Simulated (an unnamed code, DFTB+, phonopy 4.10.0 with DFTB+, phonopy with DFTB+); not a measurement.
# N (P6_3/mmc): a ladder of cost for phonons, part 5 of 6

Aim: how near do cheap force models come to DFT for the phonons of N (P6_3/mmc)?

unnamed code; DFT LDA, scalar-relativistic, plane waves, PAW (first level; the others are named where they enter).

So far, highest frequency (cm⁻¹): step 7 (reference phonons by linear response, LDA) 2381; step 10 (from forces to phonons, DFTB+ GFN1-xTB) 2383; step 14 (force constants by phonopy, DFTB+ GFN1-xTB (own cell)) 2384.

### 16. The level's own cell, DFTB+ GFN2-xTB

A level has its own equilibrium cell, which is sought here; levels that aren't relaxed below take the first one's cell. Extended tight binding keeps a minimal basis and fitted matrix elements, to save cost against DFT; its parameters were fitted to molecules.

This step: GFN2-xTB tight binding, periodic (DFTB+ 25.1).

The input, relax.py:

```python
import os
import numpy as np
from ase.io import read, write
from ase.units import Rydberg
from ase.calculators.dftb import Dftb
from ase.constraints import FixSymmetry
from ase.optimize import BFGS
from ase.filters import FrechetCellFilter

def calculator(label):
    return Dftb(label=label, directory=label, kpts={'size': (6, 6, 4), 'gamma': True}, Hamiltonian_='xTB', Hamiltonian_Method='GFN2-xTB', Hamiltonian_SCCTolerance=1e-8, Hamiltonian_MaxSCCIterations=200, Hamiltonian_Filling='Fermi { Temperature [K] = 300 }', Hamiltonian_Mixer='Broyden { MixingParameter = 0.1 }')

atoms = read('POSCAR')
atoms.set_constraint(FixSymmetry(atoms))
atoms.calc = calculator('relax')
opt = BFGS(FrechetCellFilter(atoms), trajectory='relax.traj')
if not opt.run(fmax=0.002, steps=60):
    raise RuntimeError('relaxation not converged')
print('cell', atoms.cell.cellpar().round(4), 'volume per atom', round(atoms.get_volume() / len(atoms), 4))
atoms.set_constraint()
if not os.environ.get('OMPI_COMM_WORLD_RANK', '0').strip('0'):
    write('POSCAR_relaxed', atoms, format='vasp', direct=True, parallel=False)
```

The input, POSCAR:

```
N 
 1.0000000000000000
     3.5186758859388894    0.0000000024785924   -0.0000000000000000
    -1.7593379451159687    3.0472627036674980    0.0000000000000000
    -0.0000000000000000   -0.0000000000000000    6.8485922543431874
 N  
   4
Direct
  0.3333333333333332  0.6666666666666665  0.3298756474261306
  0.3333333333333332  0.6666666666666665  0.1701243525738694
  0.6666666666666665  0.3333333333333333  0.8298756474261305
  0.6666666666666665  0.3333333333333333  0.6701243525738694
```

Command:

```sh
> OMP_NUM_THREADS=2 python relax.py
```

The program printed:

```text
[clock times left out]
Step          Energy          fmax
BFGS:    0     -313.895915        0.650787
BFGS:    1     -313.862160        2.269733
BFGS:    2     -313.898619        0.046008
[...]
BFGS:   10     -313.904575        0.054780
BFGS:   11     -313.904612        0.001188
cell [  3.3889   3.3889   6.6236  90.      90.     120.    ] volume per atom 16.4693
```

Relaxation path:

```
step  energy less that of the first step (eV)  largest force (eV/Å)  volume (Å³)
   1                                   0.0000                0.6508        73.43
   2                                   0.0338                2.2671        73.50
   3                                  -0.0027                0.0342        73.43
   4                                  -0.0027                0.0057        73.40
   5                                  -0.0028                0.0656        73.31
   6                                  -0.0031                0.1699        73.00
   7                                  -0.0038                0.3113        72.19
   8                                  -0.0050                0.4623        70.41
   9                                  -0.0068                0.4899        67.92
  10                                  -0.0081                0.3044        66.05
  11                                  -0.0087                0.0567        65.75
  12                                  -0.0087                0.0010        65.88
```

```
conventional cell, symmetrised  before  after   change
                         a (Å)   3.519  3.389   -3.7 %
                         b (Å)   3.519  3.389   -3.7 %
                         c (Å)   6.849  6.624   -3.3 %
              volume (Å³/atom)   18.36  16.47  -10.3 %
```

The atoms that moved most (Å, as changes of fractional coordinates times the final cell):

```
atom     dx     dy      dz  length
  N2  0.000  0.000  -0.020   0.020
  N1  0.000  0.000   0.020   0.020
  N3  0.000  0.000   0.020   0.020
  N4  0.000  0.000  -0.020   0.020
```

The relaxed structure:

```xyz
4
Lattice="3.3889 0.0000 0.0000 -1.6944 2.9349 0.0000 0.0000 0.0000 6.6236" Properties=species:S:1:pos:R:3 pbc="T T T"
N     0.0000    1.9566    2.2050
N     0.0000    1.9566    1.1068
N     1.6944    0.9783    5.5168
N     1.6944    0.9783    4.4186
```

Numbers from this step:

```yaml
volume_per_atom: 16.47 Å³
```

Its volume is 10.3 % below that of the first level.

### 17. Displaced cells, DFTB+ GFN2-xTB (own cell)

The input, forces.py:

```python
import os
import numpy as np
from ase.io import read, write
from ase.units import Rydberg
from ase.calculators.dftb import Dftb
from glob import glob

def calculator(label):
    return Dftb(label=label, directory=label, kpts={'size': (2, 2, 2), 'gamma': True}, Hamiltonian_='xTB', Hamiltonian_Method='GFN2-xTB', Hamiltonian_SCCTolerance=1e-8, Hamiltonian_MaxSCCIterations=200, Hamiltonian_Filling='Fermi { Temperature [K] = 300 }', Hamiltonian_Mixer='Broyden { MixingParameter = 0.1 }')

forces = []
for name in sorted(glob('POSCAR-*')):
    atoms = read(name, format='vasp')
    atoms.calc = calculator(name.replace('POSCAR', 'disp'))
    forces.append(atoms.get_forces())
    print(name, 'energy', round(atoms.get_potential_energy(), 6), 'eV  largest force', round(float(abs(forces[-1]).max()), 5), 'eV/A', flush=True)
np.save('forces.npy', np.array(forces))
```

The input, POSCAR:

```
N 
 1.0000000000000000
     3.3888742803514953    0.0000000000000000    0.0000000000000000
    -1.6944371151757480    2.9348512314498589    0.0000000000000000
     0.0000000000000000    0.0000000000000000    6.6236106000000019
 N  
   4
Direct
  0.3333333333333333  0.6666666666666666  0.3328975000000000
  0.3333333333333333  0.6666666666666666  0.1671025000000000
  0.6666666666666665  0.3333333333333333  0.8328975000000000
  0.6666666666666665  0.3333333333333333  0.6671025000000000
```

The input, displace.py:

```python
import phonopy
from phonopy.interface.calculator import read_crystal_structure, write_supercells_with_displacements
cell, info = read_crystal_structure('POSCAR', interface_mode='vasp')
ph = phonopy.Phonopy(cell, supercell_matrix=[3, 3, 2], primitive_matrix='P')
ph.generate_displacements(distance=0.03)
write_supercells_with_displacements('vasp', ph.supercell, ph.supercells_with_displacements)
ph.save('phonopy_disp.yaml')
print(len(ph.supercells_with_displacements), 'displaced supercells of', len(ph.supercell), 'atoms')
```

Command:

```sh
> python displace.py
> OMP_NUM_THREADS=2 python forces.py
```

The program printed:

```text
POSCAR-001 energy -5650.241682 eV  largest force 3.34633 eV/A
POSCAR-002 energy -5650.237621 eV  largest force 3.95408 eV/A
```

The largest force components lie between 3.3 and 4.0 eV/Å.

### 18. From forces to phonons, DFTB+ GFN2-xTB (own cell)

The input, phonons.py:

```python
import numpy as np
import phonopy

ph = phonopy.load('phonopy_disp.yaml', produce_fc=False, is_nac=False)
f = np.load('forces.npy')
ph.forces = f - f.mean(axis=1, keepdims=True)
ph.produce_force_constants()
ph.symmetrize_force_constants()
ph.run_mesh([3, 3, 2], is_gamma_center=True)
m = ph.get_mesh_dict()
for q, w, x in zip(m['qpoints'], m['weights'], m['frequencies']):
    print('q', np.round(q, 4), 'weight', w, 'THz', np.round(x, 3))
ph.run_mesh([15, 15, 15], is_gamma_center=True)
ph.run_thermal_properties(temperatures=[100, 300], cutoff_frequency=0.05)
for t, F, S, C in zip(*ph.thermal_properties.thermal_properties):
    print(f'T {t:.0f} K  F {F:.3f} kJ/mol  S {S:.3f} J/K/mol  Cv {C:.3f} J/K/mol')
```

Command:

```sh
> python phonons.py
```

The program printed:

```text
<dir> DeprecationWarning: get_mesh_dict() is deprecated. Use the mesh property to access the Mesh result object; its qpoints, weights, frequencies, eigenvectors, and group_velocities attributes replace the dict keys.
  m = ph.get_mesh_dict()
q [0. 0. 0.] weight 1 THz [-3.897 -3.897 -3.277 -3.277 -0.     0.     0.     1.455  1.538  1.538
 73.15  73.205]
q [0.3333 0.     0.    ] weight 6 THz [-4.093 -4.003 -3.581 -3.231  0.886  0.946  1.489  1.928  1.932  2.368
 73.128 73.178]
q [0.3333 0.3333 0.    ] weight 2 THz [-4.119 -3.864 -3.864 -3.163  1.307  1.307  1.795  2.17   2.17   2.497
 73.146 73.146]
q [ 0.   0.  -0.5] weight 1 THz [-3.63  -3.63  -3.63  -3.63   1.068  1.068  1.182  1.182  1.182  1.182
 73.181 73.181]
q [ 0.3333  0.     -0.5   ] weight 6 THz [-3.677 -3.677 -3.669 -3.669  0.733  0.733  1.6    1.6    2.282  2.282
 73.15  73.15 ]
q [ 0.3333  0.3333 -0.5   ] weight 2 THz [-3.719 -3.719 -3.638 -3.638  0.322  0.322  2.254  2.254  2.339  2.339
 73.146 73.146]
T 100 K  F 27.373 kJ/mol  S 70.704 J/K/mol  Cv 47.309 J/K/mol
T 300 K  F 6.943 kJ/mol  S 124.338 J/K/mol  Cv 49.601 J/K/mol
```

Worked out from the results:

- lowest frequency on the path: -137.4 cm⁻¹
- highest optical zone-centre mode (no LO-TO term): 2442 cm⁻¹
- lowest optical zone-centre mode: -130 cm⁻¹
- lowest mode on the q mesh (acoustic ones at the zone centre apart): -137.4 cm⁻¹

No LO-TO term; unit eigenvectors of the mass-weighted matrix. Modes at Γ (negative means imaginary):

```
mode  frequency (cm⁻¹)
   1            -130.0
   2            -130.0
   3            -109.3
   4            -109.3
   5               0.0
   6               0.0
   7               0.0
   8              48.5
   9              51.3
  10              51.3
  11            2440.0
  12            2441.9
```

Frequencies (cm⁻¹) at each irreducible wavevector; negative means imaginary. Frequencies by wavevector:

```
     q (fractions)  star  mode 1  mode 2  mode 3  mode 4  mode 10  mode 11  mode 12
             0 0 0     1    -130    -130  -109.3  -109.3    51.31     2440     2442
        0.3333 0 0     6  -136.5  -133.5  -119.4  -107.8       79     2439     2441
   0.3333 0.3333 0     2  -137.4  -128.9  -128.9  -105.5     83.3     2440     2440
          0 0 -0.5     1  -121.1  -121.1  -121.1  -121.1    39.44     2441     2441
     0.3333 0 -0.5     6  -122.7  -122.7  -122.4  -122.4     76.1     2440     2440
0.3333 0.3333 -0.5     2    -124    -124  -121.4  -121.4    78.03     2440     2440
```

The thermal lines of the log leave the imaginary modes out and are not taken as results.

The highest mode goes from 2381 cm⁻¹ in the first level to 2442 cm⁻¹, in a cell 10.3 % smaller, which alone would push it that way.

### 19. The two compared: unnamed-code LDA and DFTB+ GFN2-xTB (own cell)

Modes are paired by rank here, not by symmetry.

Numbers from this step:

- root-mean-square difference: 73.36 cm⁻¹
- largest difference: 189.7 cm⁻¹
- root-mean-square difference on the path: 67.1 cm⁻¹
- largest difference on the path: 154.2 cm⁻¹

The 12 of 69 modes that differ most. Frequencies side by side:

```
q (reciprocal lattice)  mode  unnamed LDA (cm⁻¹)  DFTB+ GFN2-xTB (own cell) (cm⁻¹)
                 0 0 0     6              80.36                            -109.3
                 0 0 0     7              80.36                            -109.3
              0 0 -0.5     1             -40.88                            -121.1
              0 0 -0.5     2             -40.88                            -121.1
              0 0 -0.5     3             -40.88                            -121.1
            0 0.3333 0     3             -35.43                            -119.4
            0 0.3333 0     4              24.25                            -107.8
         0 0.3333 -0.5     3              16.01                            -122.4
         0 0.3333 -0.5     4              16.01                            -122.4
       0.3333 0.3333 0     4              48.11                            -105.5
    0.3333 0.3333 -0.5     3              27.72                            -121.4
    0.3333 0.3333 -0.5     4              27.72                            -121.4
```

Lines: unnamed-code LDA. The phonon branches at the labelled points (cm⁻¹):

```
  point  branch 1  branch 2  branch 3  branch 4  branch 9  branch 10  branch 11  branch 12
      Γ       -69       -69         0         0       106        106       2379       2381
halfway       -81       -71       -32        20       108        112       2378       2379
      M       -90       -80       -37        28       110        116       2378       2378
halfway       -97       -70       -46        39       104        120       2378       2378
      K      -100       -58       -58        48        98        122       2378       2378
halfway       -86       -67       -38        28       106        114       2378       2379
      Γ       -69       -69         0         0       106        106       2379       2381
halfway       -61       -61       -19       -19       101        101       2379       2381
      A       -41       -41       -41       -41        91         91       2380       2380
halfway       -45       -45       -17       -17        97         97       2379       2379
      L       -50       -50        25        25       100        100       2378       2378
halfway       -49       -49        26        26       102        102       2378       2378
      H       -48       -48        28        28       104        104       2378       2378
halfway       -46       -46        -7        -7        98         98       2379       2379
      A       -41       -41       -41       -41        91         91       2380       2380
      L       -50       -50        25        25       100        100       2378       2378
halfway       -79       -64       -10        10       105        109       2378       2378
      M       -90       -80       -37        28       110        116       2378       2378
      H       -48       -48        28        28       104        104       2378       2378
halfway       -87       -43       -43        37        99        115       2378       2378
      K      -100       -58       -58        48        98        122       2378       2378
```

The same for DFTB+ GFN2-xTB (own cell):

```
point  branch 1  branch 2  branch 3  branch 4  branch 9  branch 10  branch 11  branch 12
    Γ      -130      -130      -109      -109        51         51       2440       2442
    M      -136      -134      -125      -107        77         84       2439       2440
    K      -137      -129      -129      -106        72         83       2440       2440
    Γ      -130      -130      -109      -109        51         51       2440       2442
    A      -121      -121      -121      -121        39         39       2441       2441
    L      -123      -123      -123      -123        84         84       2440       2440
    H      -124      -124      -121      -121        78         78       2440       2440
    A      -121      -121      -121      -121        39         39       2441       2441
    L      -123      -123      -123      -123        84         84       2440       2440
    M      -136      -134      -125      -107        77         84       2439       2440
    H      -124      -124      -121      -121        78         78       2440       2440
    K      -137      -129      -129      -106        72         83       2440       2440
```

Differences on the mesh leave out the acoustic modes at Γ and count each listed wavevector once.

The largest difference on the solved modes is 189.7 cm⁻¹, 8.0 % of the first level's highest frequency, between 80 and 109i cm⁻¹ as paired by rank.

### 20. Relaxing the atoms, DFTB+ IPEA1-xTB

The cell is kept, and the atoms are brought to rest at this level, so that the force constants belong to its own geometry. Extended tight binding keeps a minimal basis and fitted matrix elements, to save cost against DFT; its parameters were fitted to molecules.

This step: IPEA1-xTB tight binding, periodic (DFTB+ 25.1).

The input, relax.py:

```python
import os
import numpy as np
from ase.io import read, write
from ase.units import Rydberg
from ase.calculators.dftb import Dftb
from ase.constraints import FixSymmetry
from ase.optimize import BFGS

def calculator(label):
    return Dftb(label=label, directory=label, kpts={'size': (6, 6, 4), 'gamma': True}, Hamiltonian_='xTB', Hamiltonian_Method='IPEA1-xTB', Hamiltonian_SCCTolerance=1e-8, Hamiltonian_MaxSCCIterations=200, Hamiltonian_Filling='Fermi { Temperature [K] = 300 }', Hamiltonian_Mixer='Broyden { MixingParameter = 0.1 }')

atoms = read('POSCAR')
atoms.set_constraint(FixSymmetry(atoms))
atoms.calc = calculator('relax')
opt = BFGS(atoms, trajectory='relax.traj')
if not opt.run(fmax=0.002, steps=60):
    raise RuntimeError('relaxation not converged')
print('cell', atoms.cell.cellpar().round(4), 'volume per atom', round(atoms.get_volume() / len(atoms), 4))
atoms.set_constraint()
if not os.environ.get('OMPI_COMM_WORLD_RANK', '0').strip('0'):
    write('POSCAR_relaxed', atoms, format='vasp', direct=True, parallel=False)
```

The input, POSCAR:

```
N 
 1.0000000000000000
     3.5186758859388894    0.0000000024785924   -0.0000000000000000
    -1.7593379451159687    3.0472627036674980    0.0000000000000000
    -0.0000000000000000   -0.0000000000000000    6.8485922543431874
 N  
   4
Direct
  0.3333333333333332  0.6666666666666665  0.3298756474261306
  0.3333333333333332  0.6666666666666665  0.1701243525738694
  0.6666666666666665  0.3333333333333333  0.8298756474261305
  0.6666666666666665  0.3333333333333333  0.6701243525738694
```

Command:

```sh
> OMP_NUM_THREADS=2 python relax.py
```

The program printed:

```text
[clock times left out]
Step          Energy          fmax
BFGS:    0     -410.952953        3.427647
BFGS:    1     -409.398952       22.277912
BFGS:    2     -411.010762        0.960507
BFGS:    3     -411.015033        0.255568
BFGS:    4     -411.015351        0.004576
BFGS:    5     -411.015351        0.000021
cell [  3.5187   3.5187   6.8486  90.      90.     120.    ] volume per atom 18.3582
```

The steps of the relaxation:

```
step  energy less that of the first step (eV)  largest force (eV/Å)
   1                                   0.0000                3.4276
   2                                   1.5540               22.2779
   3                                  -0.0578                0.9605
   4                                  -0.0621                0.2556
   5                                  -0.0624                0.0046
   6                                  -0.0624                0.0000
```

The relaxed structure:

```
N
1.0
     3.51868    0.00000    0.00000
    -1.75934    3.04726    0.00000
     0.00000    0.00000    6.84859
N
4
Direct
  0.33333 0.66667 0.32857
  0.33333 0.66667 0.17143
  0.66667 0.33333 0.82857
  0.66667 0.33333 0.67143
```

Numbers from this step:

```
volume per atom : 18.36 Å³
```

The free energy falls by 15.6 meV an atom, and the optimiser's largest gradient ends at 2.1e-5 eV/Å.

### 21. Forces on displaced supercells, DFTB+ IPEA1-xTB

Changes to forces.py since step 17:

```diff
@@ -8,3 +8,3 @@
 def calculator(label):
-    return Dftb(label=label, directory=label, kpts={'size': (2, 2, 2), 'gamma': True}, Hamiltonian_='xTB', Hamiltonian_Method='GFN2-xTB', Hamiltonian_SCCTolerance=1e-8, Hamiltonian_MaxSCCIterations=200, Hamiltonian_Filling='Fermi { Temperature [K] = 300 }', Hamiltonian_Mixer='Broyden { MixingParameter = 0.1 }')
+    return Dftb(label=label, directory=label, kpts={'size': (2, 2, 2), 'gamma': True}, Hamiltonian_='xTB', Hamiltonian_Method='IPEA1-xTB', Hamiltonian_SCCTolerance=1e-8, Hamiltonian_MaxSCCIterations=200, Hamiltonian_Filling='Fermi { Temperature [K] = 300 }', Hamiltonian_Mixer='Broyden { MixingParameter = 0.1 }')
```

The input, POSCAR:

```
N 
 1.0000000000000000
     3.5186758901365067    0.0000000000000000    0.0000000000000000
    -1.7593379200682533    3.0472627229757947    0.0000000000000000
     0.0000000000000000    0.0000000000000000    6.8485923000000000
 N  
   4
Direct
  0.3333333333333333  0.6666666666666666  0.3285749000000000
  0.3333333333333333  0.6666666666666666  0.1714251000000000
  0.6666666666666666  0.3333333333333333  0.8285749000000000
  0.6666666666666666  0.3333333333333333  0.6714251000000000
```

displace.py is that of step 17.

Command:

```sh
> python displace.py
> OMP_NUM_THREADS=2 python forces.py
```

The program printed:

```text
POSCAR-001 energy -7398.220802 eV  largest force 4.50643 eV/A
POSCAR-002 energy -7398.215469 eV  largest force 5.30533 eV/A
```

The largest force components lie between 4.5 and 5.3 eV/Å.

(Part 5 of 6 ends here.)

[Host names and launcher messages were left out of these logs when they were recorded.]

[Logs are printed without paths, hosts, clocks, repeated set-up lines and the standing remarks that a program may print on its own settings, such as how far it seeks lower states.]

[Hosts, paths, dates, database ids (printed as entryN), source tags and the programs' standing remarks are cut or masked in the printed files.]
